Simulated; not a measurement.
**The vacancy V_Cl in AcClO (P4/nmm) at charge −1**

Wanted: the geometry of V_Cl at charge −1 in AcClO (P4/nmm), and the states that it brings. We take a cell of 48 host atoms with 1 Cl taken out.

Calculated with an electronic-structure code; plane-wave PAW DFT, PBEsol and HSE06; relaxation and single points of a defect supercell at fixed charge in a uniform background.

### 1. The starting structure

The cell holds 47 atoms: 16 Ac, 15 Cl and 16 O. Its edges and angles: a = 8.418 Å, b = 8.418 Å, c = 14.076 Å, α = 90.0°, β = 90.0°, γ = 90.0°. It derives from AcClO (space group P4/nmm). Nearest the centre at fractional (0.250, 0.500, 0.316): Ac14 at 3.18 Å, Ac1 at 3.26 Å, Ac13 at 3.26 Å, Ac24 at 3.26 Å, Ac36 at 3.26 Å, O22 at 3.34 Å, O12 at 3.34 Å, O23 at 3.34 Å. The cell carries charge −1.

Structure file:

```xyz
47
Lattice="8.4178 0.0000 0.0000 0.0000 8.4178 0.0000 0.0000 0.0000 14.0759" Properties=species:S:1:pos:R:3 pbc="T T T"
Ac    0.0000    2.1044    5.7742
Ac    2.1044    0.0000    1.2638
Cl    2.1044    0.0000    4.4442
Cl    0.0000    2.1044    2.5938
O     0.0000    0.0000    0.0000
O     2.1044    2.1044    0.0000
Ac    0.0000    2.1044   12.8121
Ac    2.1044    0.0000    8.3017
Cl    2.1044    0.0000   11.4822
Cl    0.0000    2.1044    9.6317
O     0.0000    0.0000    7.0380
O     2.1044    2.1044    7.0380
Ac    0.0000    6.3133    5.7742
Ac    2.1044    4.2089    1.2638
Cl    0.0000    6.3133    2.5938
O     0.0000    4.2089    0.0000
O     2.1044    6.3133    0.0000
Ac    0.0000    6.3133   12.8121
Ac    2.1044    4.2089    8.3017
Cl    2.1044    4.2089   11.4822
Cl    0.0000    6.3133    9.6317
O     0.0000    4.2089    7.0380
O     2.1044    6.3133    7.0380
Ac    4.2089    2.1044    5.7742
Ac    6.3133    0.0000    1.2638
Cl    6.3133    0.0000    4.4442
Cl    4.2089    2.1044    2.5938
O     4.2089    0.0000    0.0000
O     6.3133    2.1044    0.0000
Ac    4.2089    2.1044   12.8121
Ac    6.3133    0.0000    8.3017
Cl    6.3133    0.0000   11.4822
Cl    4.2089    2.1044    9.6317
O     4.2089    0.0000    7.0380
O     6.3133    2.1044    7.0380
Ac    4.2089    6.3133    5.7742
Ac    6.3133    4.2089    1.2638
Cl    6.3133    4.2089    4.4442
Cl    4.2089    6.3133    2.5938
O     4.2089    4.2089    0.0000
O     6.3133    6.3133    0.0000
Ac    4.2089    6.3133   12.8121
Ac    6.3133    4.2089    8.3017
Cl    6.3133    4.2089   11.4822
Cl    4.2089    6.3133    9.6317
O     4.2089    4.2089    7.0380
O     6.3133    6.3133    7.0380
```

Screening for the image-charge correction: ε∞ = (4.22, 4.22, 4.09), ε0 = (15.22, 15.22, 10.58), from a response run on this crystal (DFPT, PBEsol) at that run's own cell.

The cell's shortest repeat is 8.4 Å.

### 2. Relaxation, PBEsol

Each atom starts 0.05 Å or so off its site in a random direction: a symmetric start keeps its symmetry, and would miss off-centre moves and Jahn–Teller distortions. Forces are taken at one point at (¼, ¼, ¼). The cell holds 1 electron more than the neutral one, with a uniform background that keeps it neutral on the whole.

Contents of qm1.relax/input.yaml:

```yaml
crystal:
  lattice:
    - [4.20889852, 0.0, 0.0]
    - [0.0, 4.20889852, 0.0]
    - [0.0, 0.0, 7.03795424]
  atoms:
    - { symbol: Ac, position: [0.0, 0.5, 0.820434] }
    - { symbol: Ac, position: [0.5, 0.0, 0.179566] }
    - { symbol: Cl, position: [0.5, 0.0, 0.631462] }
    - { symbol: Cl, position: [0.0, 0.5, 0.368538] }
    - { symbol: O, position: [0.0, 0.0, 0.0] }
    - { symbol: O, position: [0.5, 0.5, 0.0] }
  supercell: [2, 2, 2]
  defects: [{ vacancy: 14 }]
total_charge: -1
basis:
  ecutwfc: 420
  xc_grid: 2
hamiltonian:
  xc: pbesol
  pseudopotentials:
    kind: paw
    paw: { Cl: "soft_1/Cl.paw", O: "soft_1/O.paw" }
    xc_functional: pbe
kpoints:
  mp_grid: { grid: [1, 1, 1], shift: [0.25, 0.25, 0.25] }
scf:
  occupations: { method: fixed }
  max_iter: 80
output:
  forces: true
  charged_corrections:
    epsilon: [4.22, 4.22, 4.09]
    static_epsilon: [15.22, 15.22, 10.58]
    defect_position: [0.25, 0.5, 0.315731]
relax:
  f_tol: 0.02
  max_steps: 60
  random_displacement: { amplitude: 0.05, seed: 9570 }
checkpoint:
  write: "../qm1.relax.run"
  compress: false
  write_wavefunctions: true
  write_every: 100000
```

Launch:

```bash
$ dft run input.yaml --threads 4 --pin off --max-ram 17899MiB --backend cpu --events-out ev --progress --plain --runs-dir out
```

Numbers of over 12 decimals in the logs are rounded to 6 here.

The log of the run:

```text
[... repeated set-up lines and file paths are left out, and long positions are rounded to six places ...]
Warning: basis.ecutwfc = 420 eV is below the records' recommended 590 eV, and the density's cutoff is lower with it unless basis.ecutrho_ratio is high enough to keep the records' density cutoff: compare with a run at a higher cutoff
Engine: dft, aarch64-unknown-linux-gnu
Pseudopotentials: kind: paw
Pseudopotential: Ac, paw, valence charge 21, recommended cutoff 590 eV (normal), Ac.paw
Pseudopotential: Cl, paw, valence charge 7, recommended cutoff 420 eV (normal), soft_1/Cl.paw
Pseudopotential: O, paw, valence charge 6, recommended cutoff 420 eV (normal), soft_1/O.paw
Functional definition: PBEsol
  exchange = pbesol_x
  correlation = pbesol_c
Crystal: 47 atoms, lattice volume = 997.409 Å³
Basis set: ecut = 420 eV, 19475 PW (Γ), exchange–correlation on 128×128×216 points (8 copies of the dense FFT grid, shifted against one another)
Bands: 323, of which v1, the nominal top of the filled ones, is band 269 counted from 1 (268 counted from 0)
Symmetry: 1 space group operations
k-points: 1
Non-local potential: Ac, projectors of the file, l = 0: 3, l = 1: 3, l = 2: 3, l = 3: 3
Non-local potential: Cl, projectors of the file, l = 0: 2, l = 1: 2, l = 2: 1
Non-local potential: O, projectors of the file, l = 0: 2, l = 1: 2, l = 2: 1
PAW form: soft (Blöchl's): semilocal exchange-correlation on the pseudo side does not see the compensation charge
PAW frozen core: Ac, regenerated for the run's functional, and the local potential with it (the file was generated under x = pbe(κ = 0.804, μ = 0.219515), c = pbe(β = 0.066725))
PAW frozen core: Cl, regenerated for the run's functional, and the local potential with it (the file was generated under x = pbe(κ = 0.804, μ = 0.219515), c = pbe(β = 0.066725))
PAW frozen core: O, regenerated for the run's functional, and the local potential with it (the file was generated under x = pbe(κ = 0.804, μ = 0.219515), c = pbe(β = 0.066725))
PAW one-centre angular grid: Ac, 590 points (default); XC on 64 Gauss nodes
PAW one-centre angular grid: Cl, 110 points (default); XC on 64 Gauss nodes
PAW one-centre angular grid: O, 110 points (default); XC on 64 Gauss nodes
Initial density: superposition of atomic densities (chi_scale 0.1, normalization cell, long waves kept (reshape's long-wave potential 0.35 eV rms))
Initial wavefunctions: pseudopotential atomic-orbital guess
Functional: x = pbesol(κ = 0.804, μ = 0.123457), c = pbesol(β = 0.046)
SCF iter   1: F=—  HF=-278751.567553 eV  |F-HF|=—  |Δ(HF+E_count)|=         —  Δρ=7.02e-2  dr2=1.24e2  ethr=3.10e-3  ⟨swp⟩=9.0  Hψ=986  notcnv=0  defer=49
preconditioner: auto → Resta (q_TF=auto, 2.462 Å⁻¹)  ε∞=4.0  [insulator: Δε(μ)=1.104 eV  Ē_g=12.676 eV  n_scr=262 (ndim 8)  ℏωp=21.9 eV  f_vac=0.015  ε∞_Penn≈4.0]
SCF iter   2: F=—  HF=-278720.043634 eV  |F-HF|=—  |Δ(HF+E_count)|=    3.15e1  Δρ=2.46e-2  dr2=1.75e1  ethr=3.10e-3  ⟨swp⟩=5.0  Hψ=747  notcnv=0  defer=51
SCF iter   3: F=—  HF=-278714.658761 eV  |F-HF|=—  |Δ(HF+E_count)|=    5.38e0  Δρ=1.56e-2  dr2=3.19e0  ethr=3.10e-3  ⟨swp⟩=5.0  Hψ=596  notcnv=0  defer=52
SCF iter   4: F=—  HF=-278713.744233 eV  |F-HF|=—  |Δ(HF+E_count)|=   9.15e-1  Δρ=8.07e-3  dr2=8.85e-1  ethr=5.92e-4  ⟨swp⟩=4.0  Hψ=536  notcnv=0  defer=52
SCF iter   5: F=—  HF=-278713.573483 eV  |F-HF|=—  |Δ(HF+E_count)|=   1.71e-1  Δρ=3.76e-3  dr2=1.52e0  ethr=1.65e-4  ⟨swp⟩=4.0  Hψ=531  notcnv=0  defer=52
SCF iter   6: F=—  HF=-278713.579568 eV  |F-HF|=—  |Δ(HF+E_count)|=   6.08e-3  Δρ=1.90e-3  dr2=7.70e-2  ethr=1.65e-4  ⟨swp⟩=4.0  Hψ=279  notcnv=0  defer=52
SCF iter   7: F=—  HF=-278713.585180 eV  |F-HF|=—  |Δ(HF+E_count)|=   5.61e-3  Δρ=8.69e-4  dr2=5.37e-2  ethr=1.43e-5  ⟨swp⟩=3.0  Hψ=314  notcnv=0  defer=52
SCF iter   8: F=—  HF=-278713.585891 eV  |F-HF|=—  |Δ(HF+E_count)|=   7.11e-4  Δρ=7.09e-4  dr2=5.09e-2  ethr=9.99e-6  ⟨swp⟩=2.0  Hψ=280  notcnv=0  defer=52
SCF iter   9: F=—  HF=-278713.584028 eV  |F-HF|=—  |Δ(HF+E_count)|=   1.86e-3  Δρ=5.31e-4  dr2=4.08e-2  ethr=9.47e-6  ⟨swp⟩=1.0  Hψ=273  notcnv=0  defer=52
SCF iter  10: F=—  HF=-278713.581195 eV  |F-HF|=—  |Δ(HF+E_count)|=   2.83e-3  Δρ=4.44e-4  dr2=2.81e-2  ethr=7.59e-6  ⟨swp⟩=4.0  Hψ=279  notcnv=0  defer=52
SCF iter  11: F=—  HF=-278713.577076 eV  |F-HF|=—  |Δ(HF+E_count)|=   4.12e-3  Δρ=2.41e-4  dr2=7.46e-3  ethr=5.23e-6  ⟨swp⟩=4.0  Hψ=366  notcnv=0  defer=52
SCF iter  12: F=—  HF=-278713.576079 eV  |F-HF|=—  |Δ(HF+E_count)|=   9.97e-4  Δρ=2.39e-4  dr2=3.84e-3  ethr=1.39e-6  ⟨swp⟩=4.0  Hψ=341  notcnv=0  defer=52
SCF iter  13: F=—  HF=-278713.575835 eV  |F-HF|=—  |Δ(HF+E_count)|=   2.44e-4  Δρ=4.64e-5  dr2=1.72e-4  ethr=7.13e-7  ⟨swp⟩=2.0  Hψ=274  notcnv=0  defer=52
SCF iter  14: F=—  HF=-278713.575825 eV  |F-HF|=—  |Δ(HF+E_count)|=   9.98e-6  Δρ=3.43e-5  dr2=2.94e-5  ethr=3.20e-8  ⟨swp⟩=3.0  Hψ=334  notcnv=0  defer=52
SCF iter  15: F=-278713.575820 eV  HF=-278713.575822 eV  |F-HF|=1.99e-6  |Δ(HF+E_count)|=   2.84e-6  Δρ=1.25e-5  dr2=2.74e-6  ethr=1.86e-9  ⟨swp⟩=6.0  Hψ=870  notcnv=0
SCF 1 converged in 15 iterations: F = -278713.575820 eV  dr2 = 2.74e-6
  greatest PAW one-centre occupation: 0.994 electrons in one spin orbital (limit 2), on the Ac atom at site 18 (counted from 0), in its partial waves of l = 2
relax step   1: F+E_penalty+E_count = -278713.57582035 eV  Δ(F+E_penalty+E_count) = +0.000e0 eV  max|allowed force component| = 1.198e0 eV/Å  Δτ_max = 0.0000 Å  (15 SCF iters, dr2 threshold 1.00e-5 eV, accepted)
[... the SCF cycles and remarks between the steps are left out from here to the last step ...]
relax step   2: F+E_penalty+E_count = -278713.32537747 eV  Δ(F+E_penalty+E_count) = +2.504e-1 eV  max|allowed force component| = 1.971e0 eV/Å  Δτ_max = 0.1949 Å  (7 SCF iters, dr2 threshold 8.97e-5 eV, rejected (line search))
relax step   3: F+E_penalty+E_count = -278714.32521679 eV  Δ(F+E_penalty+E_count) = -7.494e-1 eV  max|allowed force component| = 2.113e-1 eV/Å  Δτ_max = 0.0914 Å  (9 SCF iters, accepted)
relax step   4: F+E_penalty+E_count = -278714.36333752 eV  Δ(F+E_penalty+E_count) = -3.812e-2 eV  max|allowed force component| = 6.086e-2 eV/Å  Δτ_max = 0.0366 Å  (6 SCF iters, dr2 threshold 2.79e-6 eV, accepted)
relax step   5: F+E_penalty+E_count = -278714.36159606 eV  Δ(F+E_penalty+E_count) = +1.741e-3 eV  max|allowed force component| = 8.077e-2 eV/Å  Δτ_max = 0.0293 Å  (7 SCF iters, rejected (line search))
relax step   6: F+E_penalty+E_count = -278714.36464838 eV  Δ(F+E_penalty+E_count) = -1.311e-3 eV  max|allowed force component| = 3.174e-2 eV/Å  Δτ_max = 0.0146 Å  (6 SCF iters, accepted)
SCF iter   1: F=—  HF=-278714.365920 eV  |F-HF|=—  |Δ(HF+E_count)|=         —  Δρ=4.25e-4  dr2=1.40e-3  ethr=2.75e-6  ⟨swp⟩=6.0  Hψ=749  notcnv=0  defer=52
SCF iter   2: F=—  HF=-278714.365666 eV  |F-HF|=—  |Δ(HF+E_count)|=   2.53e-4  Δρ=2.11e-4  dr2=2.57e-4  ethr=2.59e-7  ⟨swp⟩=2.0  Hψ=565  notcnv=0  defer=52
SCF iter   3: F=—  HF=-278714.365633 eV  |F-HF|=—  |Δ(HF+E_count)|=   3.36e-5  Δρ=2.84e-5  dr2=5.66e-6  ethr=4.78e-8  ⟨swp⟩=2.0  Hψ=484  notcnv=0  defer=52
SCF iter   4: F=—  HF=-278714.365288 eV  |F-HF|=—  |Δ(HF+E_count)|=   3.45e-4  Δρ=1.30e-5  dr2=1.46e-6  ethr=1.05e-9  ⟨swp⟩=3.0  Hψ=485  notcnv=0  defer=50
SCF iter   5: F=—  HF=-278714.365288 eV  |F-HF|=—  |Δ(HF+E_count)|=   1.54e-7  Δρ=5.81e-6  dr2=2.78e-7  ethr=2.71e-10  ⟨swp⟩=2.0  Hψ=447  notcnv=0  defer=50
SCF iter   6: F=-278714.365288 eV  HF=-278714.365288 eV  |F-HF|=5.82e-11  |Δ(HF+E_count)|=   2.10e-8  Δρ=1.30e-6  dr2=1.65e-8  ethr=1.86e-11  ⟨swp⟩=4.0  Hψ=906  notcnv=0
SCF 7 converged in 6 iterations: F = -278714.365288 eV  dr2 = 1.65e-8
relax step   7: F+E_penalty+E_count = -278714.36528800 eV  Δ(F+E_penalty+E_count) = -6.396e-4 eV  max|allowed force component| = 9.055e-3 eV/Å  Δτ_max = 0.0094 Å  (6 SCF iters, accepted)
NSCF: frozen V_eff on 1 k-points
the band table was solved once a step of the walk had ended and its energy, with any forces and stress, was formed, with the checks that follow a solve (1566 applications of the Hamiltonian). They found nothing against the state; [...]
SCF converged after 6 iterations
Free energy (F): -278714.365288 eV
Harris-Foulkes:  -278714.365288 eV  (|F-HF|=5.82e-11)
Internal energy: -278714.365288 eV  (E = F + TS)
E sigma→0 (E₀):  -278714.365288 eV
Fermi energy:    13.233524 eV
--- Per-component energies (eV) ---
  E_band       = -9730.364763
  E_kinetic    = 11408.597163
  E_local      = -67645.186301  (includes V_loc(G=0)·N_el)
  E_nonlocal   = 11484.906845
  E_hartree    = 24792.823307
  E_xc         = -12594.054856
  E_vxc        = -6834.365779  (∫ρ·V_xc dr)
  E_paw        = -195793.978901  (= ΣΔE_a)
  E_vpaw       = -7731.169078  (= ΣTr[D̂ρ^β])
  E_aug_tail   = 1.200999  (compensation charges beyond the density's cutoff)
  E_ewald      = -50374.219576
  E_core_change = 5.546032  (= ΣΔE_core)
  E_smearing   = -0.000000  (= −TS)
  E_closure    = -0.000000  (closes the sum)
  E_deformation_potential = -18.474673  (in the stress; not in F)
  Σ components = -278714.365288   (vs F -278714.365288, Δ=0.00e0)
--- Forces (eV/Å), atoms counted from 1 ---
  atom   1  Ac    -0.00686508    -0.00742175     0.00843381
  atom   2  Ac     0.00015746    -0.00089501    -0.00078846
  [... 1 atom left out ...]
  atom   4  Cl     0.00160913     0.00177683    -0.00422499
  [... 7 atoms left out ...]
  atom  12  O      0.00269013     0.00142748    -0.00060714
  atom  13  Ac     0.00504370    -0.00280733    -0.00169130
  atom  14  Ac    -0.00013110     0.00009195    -0.00348582
  [... 7 atoms left out ...]
  atom  22  O      0.00121694     0.00387463    -0.00108644
  atom  23  O     -0.00298458    -0.00155817    -0.00117960
  atom  24  Ac    -0.00322890     0.00431050    -0.00182966
  [... 11 atoms left out ...]
  atom  36  Ac     0.00771590     0.00905770     0.00753156
  [... 9 atoms left out ...]
  atom  46  O     -0.00144334    -0.00221033    -0.00052173
  [... 1 atom left out ...]
  max |Σ_I F_I| component: 1.11e-4 eV/Å
--- Charged-cell corrections in eV (Makov–Payne, q = -1.000 e, ε = [15.220, 15.220, 10.580]) ---
  F (periodic)     = -278714.365288  (uncorrected; the corrections below are reported, never added to it)
  E_corr1          = +0.121323  (monopole, q²α_M/2ε̄L, of the cell on which ε is isotropic)
  F Makov-Payne    = -278714.243965  (F + E_corr1; no measured alignment; for a localised charge, not one spread in a band: unchecked)
  no potential alignment in this run, which stands beside a crystal: run the host's input off dft write-host-input, and read the two finished runs by dft place-levels (neither reads a slab, a wire or a sheet, whose cell leaves a vacuum)
--- Band table (eV) ---
  k-point 0: bands = ["-61.8426", "-61.8376", "-61.8364", "-61.8359", [... 315 left out ...] "16.5178", "16.5425", "16.5556", "16.5751"]
--- Relaxed structure (7 steps of the walk, 5 accepted, 0 SCFs on fresh bases) ---
  F+E_penalty+E_count = -278714.36528800 eV   max|allowed force component| = 9.055e-3 eV/Å
  atoms:
    - { symbol: Ac, position: [0.003079, 0.253410, 0.407264] }
    - { symbol: Ac, position: [0.249404, -0.000232, 0.090876] }
    [... 1 atom left out ...]
    - { symbol: Cl, position: [-0.004121, 0.246248, 0.182080] }
    [... 7 atoms left out ...]
    - { symbol: O, position: [0.249464, 0.248083, 0.501088] }
    - { symbol: Ac, position: [0.003710, 0.745488, 0.407085] }
    - { symbol: Ac, position: [0.249389, 0.499752, 0.097167] }
    [... 7 atoms left out ...]
    - { symbol: O, position: [-0.002238, 0.499771, 0.501096] }
    - { symbol: O, position: [0.249396, 0.751390, 0.501159] }
    - { symbol: Ac, position: [0.495175, 0.254039, 0.407082] }
    [... 11 atoms left out ...]
    - { symbol: Ac, position: [0.495808, 0.746114, 0.407355] }
    [... 9 atoms left out ...]
    - { symbol: O, position: [0.501075, 0.499707, 0.501157] }
    [... 1 atom left out ...]
```

Run time: 2.5 min. Hardware: 4 threads of Arm Neoverse V1, shared host; peak memory 2.7 GiB.

The steps of the relaxation:

```
step  energy less that of the first step (eV)  largest force component (eV/Å)
   1                                   0.0000                          1.1982
   2                                   0.2504                          1.9705
   3                                  -0.7494                          0.2113
   4                                  -0.7875                          0.0609
   5                                  -0.7858                          0.0808
   6                                  -0.7888                          0.0317
   7                                  -0.7895                          0.0091
```

Relaxation steps 2, 5 were tried and not accepted.

The atoms that moved most (Å, from the sites as typed, ahead of the random displacement, the mean shift of all atoms taken out):

```
atom      dx      dy      dz  length
Ac14   0.000   0.000   0.105   0.105
Ac31   0.000   0.000  -0.075   0.075
Ac13   0.036  -0.036  -0.043   0.067
Ac24  -0.036   0.036  -0.043   0.067
 Ac1   0.031   0.031  -0.041   0.060
Ac36  -0.030  -0.031  -0.040   0.059
 Cl4  -0.030  -0.030  -0.030   0.052
Cl39   0.025   0.025  -0.033   0.049
```

The largest force component ends at 0.0091 eV/Å, within the tolerance of 0.02 eV/Å. The energy fell by 0.79 eV, counted from the randomly displaced start.

Neighbours of the ideal centre at the end:

```
atom  distance (Å)
Ac14         3.076
Ac24         3.194
Ac13         3.197
Ac36         3.200
 Ac1         3.208
 O46         3.358
 O23         3.360
 O12         3.362
 O22         3.364
```

[end of part 1 of 2]

[Logs are printed without paths, hosts, clocks, repeated set-up lines and the standing remarks that a program may print on its own settings, such as how far it seeks lower states.]

[Hosts, paths, dates, database ids (printed as entryN), source tags and the programs' standing remarks are cut or masked in the printed files.]

[A defect's name tells the site on which it was built; relaxed atoms can leave that site.]

[For some hosts the program warned that the k-mesh of the response run may be too coarse for force constants and the static dielectric constant; such warnings are not shown here.]
